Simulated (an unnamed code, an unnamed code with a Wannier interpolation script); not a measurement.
# Zr3N4 (I-43d): what limits a Wannier interpolation of GW, part 2 of 2

Aim: vary the Wannier model and the GW settings for Zr3N4 (I-43d) and see what the interpolated bands lose.

unnamed code; maximally localised Wannier functions, LDA, plane waves, PAW. Known limits of the many-body steps: not at the basis limit; no spin-orbit coupling; coarse k mesh.

So far. Step 3 (Wannier model on 4×4×4): Near the gap the model misses directly solved bands by 0.8 meV r.m.s. and by 3 meV at most in the window tested. This tests the starting bands, not the corrections carried with them.

## Step 5: G0W0: 4×4×4 mesh, 638 empty bands, screening to 150 eV

G0W0 replaces the xc potential by the self-energy, built once from these orbitals. Only a window of levels is corrected, while the sums run over the empty bands that the input names.

This step: G0W0 on LDA, plane waves, PAW.

input.yaml reads:

```yaml
crystal:
  lattice:
    - [-3.37, 3.37, 3.37]
    - [3.37, -3.37, 3.37]
    - [3.37, 3.37, -3.37]
  atoms:
    - { symbol: Zr, position: [0.25, 0.625, 0.375] }
    - { symbol: Zr, position: [0.375, 0.25, 0.625] }
    - { symbol: Zr, position: [0.75, 0.875, 0.125] }
    - { symbol: Zr, position: [0.125, 0.75, 0.875] }
    - { symbol: Zr, position: [0.625, 0.375, 0.25] }
    - { symbol: Zr, position: [0.875, 0.125, 0.75] }
    - { symbol: "N", position: [0.126, 0.126, 0.126] }
    - { symbol: "N", position: [0.874, 0.5, 0.0] }
    - { symbol: "N", position: [0.5, 0.0, 0.374] }
    - { symbol: "N", position: [0.0, 0.874, 0.5] }
    - { symbol: "N", position: [0.374, 0.5, 0.0] }
    - { symbol: "N", position: [0.626, 0.626, 0.626] }
    - { symbol: "N", position: [0.0, 0.374, 0.5] }
    - { symbol: "N", position: [0.5, 0.0, 0.874] }
kpoints:
  mp_grid: { grid: [4, 4, 4] }
hamiltonian:
  xc: lda
scf:
  occupations: { method: fixed }
gw:
  n_empty_bands: 638
  ecut_chi: 150.0
  qp_bands: [v24, c8]
  screening: { model: contour_deformation }
```

Launch:

```sh
$ dft run input.yaml --threads 3 --pin off --max-ram 92160MiB --backend cuda --events-out ev --progress --plain --runs-dir out --devices 1 --max-vram 13GiB  # rebuilt from the run's record
```

Numbers of over 12 decimals in the logs are rounded to 6 here.

Log:

```text
GPUs: using 1 of 1 available (devices: 1).
[...]
GPU FFT provider: cuFFT
GPU libraries: cuBLAS 13.8.2, cuFFT 12.4.0, cuSOLVER 12.3.4
Crystal: 14 atoms, lattice volume = 153.091 Å³
Basis set: ecut = 420 eV, 3043 PW (Γ)
Bands: 70, of which v1, the nominal top of the filled ones, is band 56 counted from 1 (55 counted from 0)
Symmetry: 24 space group operations
[...]
k-points: 8 of 64 (time reversal used)
[...]
0    40     11.5098   -21.3054     3.8334   -17.3249  0.7188    11.3623    11.3628  root
[...]
7    61     19.2854   -12.4364    -5.1195   -18.3039  0.7610    20.0437    20.0334  root
     7    62     19.2854   -12.4364    -5.1195   -18.3039  0.7610    20.0437    20.0334  root
     7    63     19.6314   -12.3001    -5.6962   -18.8214  0.7594    20.4704    20.4565  root
     7    64     19.6314   -12.3001    -5.6962   -18.8214  0.7594    20.4704    20.4565  root
[key lines of the parts left out:]
SCF converged after 6 iterations
Free energy (F): -27479.944563 eV
Fermi energy:    15.917371 eV
```

Run time: 81 s. Hardware: 1 × NVIDIA H100 80GB HBM3 (shared by 6 runs) with 3 threads of AMD EPYC 7R13 (Zen 3), shared host; peak memory 2.1 GiB.

The G0W0 gap on the mesh is 1.283 eV.

## Step 6: G0W0: 2×2×2 mesh, 638 empty bands, screening to 150 eV

Edit input.yaml of step 5 so:

```diff
@@ -21,3 +21,3 @@
 kpoints:
-  mp_grid: { grid: [4, 4, 4] }
+  mp_grid: { grid: [2, 2, 2] }
 hamiltonian:
```

Log:

```text
GPUs: using 1 of 1 available (devices: 1).
[...]
GPU FFT provider: cuFFT
GPU libraries: cuBLAS 13.8.2, cuFFT 12.4.0, cuSOLVER 12.3.4
Crystal: 14 atoms, lattice volume = 153.091 Å³
Basis set: ecut = 420 eV, 3043 PW (Γ)
Bands: 70, of which v1, the nominal top of the filled ones, is band 56 counted from 1 (55 counted from 0)
Symmetry: 24 space group operations
[...]
k-points: 3 of 8
[...]
0    40     11.5106   -21.3664     3.9008   -17.3245  0.7140    11.3690    11.3695  root
[...]
2    61     19.2862   -12.3701    -5.2037   -18.3032  0.7568    20.0260    20.0155  root
     2    62     19.2862   -12.3701    -5.2037   -18.3032  0.7568    20.0260    20.0155  root
     2    63     19.6331   -12.2781    -5.7397   -18.8218  0.7560    20.4509    20.4371  root
     2    64     19.6331   -12.2781    -5.7397   -18.8218  0.7560    20.4509    20.4371  root
[key lines of the parts left out:]
SCF converged after 6 iterations
Free energy (F): -27479.875760 eV
Fermi energy:    15.918734 eV
```

The job ended after 15 s (1 × NVIDIA H100 80GB HBM3 (shared by 6 runs) with 3 threads; peak memory 1.4 GiB).

The G0W0 gap on the mesh is 1.260 eV.

## Step 7: G0W0: 4×4×4 mesh, 296 empty bands, screening to 90 eV, plasmon pole

Edit input.yaml of step 6 so:

```diff
@@ -21,3 +21,3 @@
 kpoints:
-  mp_grid: { grid: [2, 2, 2] }
+  mp_grid: { grid: [4, 4, 4] }
 hamiltonian:
@@ -27,5 +27,5 @@
 gw:
-  n_empty_bands: 638
-  ecut_chi: 150.0
+  n_empty_bands: 296
+  ecut_chi: 90
   qp_bands: [v24, c8]
-  screening: { model: contour_deformation }
+  screening: { model: godby_needs }
```

Log:

```text
GPUs: using 1 of 1 available (devices: 1).
[...]
GPU FFT provider: cuFFT
GPU libraries: cuBLAS 13.8.2, cuFFT 12.4.0, cuSOLVER 12.3.4
Crystal: 14 atoms, lattice volume = 153.091 Å³
Basis set: ecut = 420 eV, 3043 PW (Γ)
Bands: 70, of which v1, the nominal top of the filled ones, is band 56 counted from 1 (55 counted from 0)
Symmetry: 24 space group operations
[...]
k-points: 8 of 64 (time reversal used)
[...]
0    40     11.5098   -21.3054     3.9678   -17.3249  0.7868    11.4971    11.4972  root
[...]
7    61     19.2854   -12.4364    -4.7538   -18.3039  0.8055    20.4043    20.3991  root
     7    62     19.2854   -12.4364    -4.7538   -18.3039  0.8055    20.4043    20.3991  root
     7    63     19.6314   -12.3001    -5.3334   -18.8214  0.8072    20.8260    20.8193  root
     7    64     19.6314   -12.3001    -5.3334   -18.8214  0.8072    20.8260    20.8193  root
[key lines of the parts left out:]
SCF converged after 6 iterations
Free energy (F): -27479.944563 eV
Fermi energy:    15.917371 eV
```

Run time: 93 s. Hardware: 1 × NVIDIA H100 80GB HBM3 (shared by 6 runs) with 3 threads; peak memory 2.1 GiB.

The G0W0 gap on the mesh is 1.092 eV.

## Step 8: Interpolated results

Times are wall times on 1 × NVIDIA H100 80GB HBM3 (shared by 6 runs) with 3 threads of AMD EPYC 7R13 (Zen 3), shared host, good to a factor of about two.

| GW mesh | empty bands | cutoff (eV) | frequency | gap on mesh (eV) | gap over zone (eV) | direct gap (eV) | valence width (eV) | GW time |
| --- | --- | --- | --- | --- | --- | --- | --- | --- |
| 4×4×4 | 638 | 150 | contour deformation | 1.283 | 1.283 | 1.283 | 6.271 | 81 s |
| 2×2×2 | 638 | 150 | contour deformation | 1.260 | 1.260 | 1.260 | 6.252 | 15 s |
| 4×4×4 | 296 | 90 | plasmon pole | 1.092 | 1.092 | 1.092 | 6.743 | 93 s |

## Step 9: What came out

| Item | Value |
| --- | --- |
| 4×4×4 mesh, 638 empty bands, screening to 150 eV | 1.28 eV |
| 2×2×2 mesh, 638 empty bands, screening to 150 eV | 1.26 eV |
| 4×4×4 mesh, 296 empty bands, screening to 90 eV, plasmon pole | 1.09 eV |

What this shows: The largest change, −0.19 eV in the gap over the zone, comes with 4×4×4 mesh, 296 empty bands, screening to 90 eV, plasmon pole. The first run is a reference, not a converged one, and where a row moves several settings no single cause can be named. Rows on another GW mesh add that mesh's corrections to the bands of the one model. Coarser Wannier mesh (4×4×4): the miss near the gap goes from under 1 (the model on 8×8×8) to under 1 meV and the total spread from 78.6 to 74.8 Å². With 2×2×2 mesh, 638 empty bands, screening to 150 eV the gap over the zone moves by −0.02 eV and that on the mesh by −0.02 eV. With 4×4×4 mesh, 296 empty bands, screening to 90 eV, plasmon pole the gap over the zone moves by −0.19 eV and that on the mesh by −0.19 eV. Gaps over the zone and on the mesh differ where an edge lies off the mesh, or where a GW run starts from another density: the starting gap over the zone is 0.621 eV, on the GW meshes it is 0.621 eV. The 4×4×4 mesh is coarse for this cell (its supercell is 23 Å along the shortest edge). The RPA ε∞ on it, from the LDA start, is 12.14; such meshes misread the long-range screening, most where the gap is narrow. The many-body steps are scalar-relativistic: spin-orbit coupling is not in them.

[Paths, hosts, dates, memory and timing lines, banners, echoed tables and standing remarks are left out of the program output.]

[Logs are printed without paths, hosts, clocks, repeated set-up lines and the standing remarks that a program may print on its own settings, such as how far it seeks lower states.]

[Runs of the session that timed out or met a known fault of the program may be left out.]

[Hosts, paths, dates, database ids (printed as entryN), source tags and the programs' standing remarks are cut or masked in the printed files.]
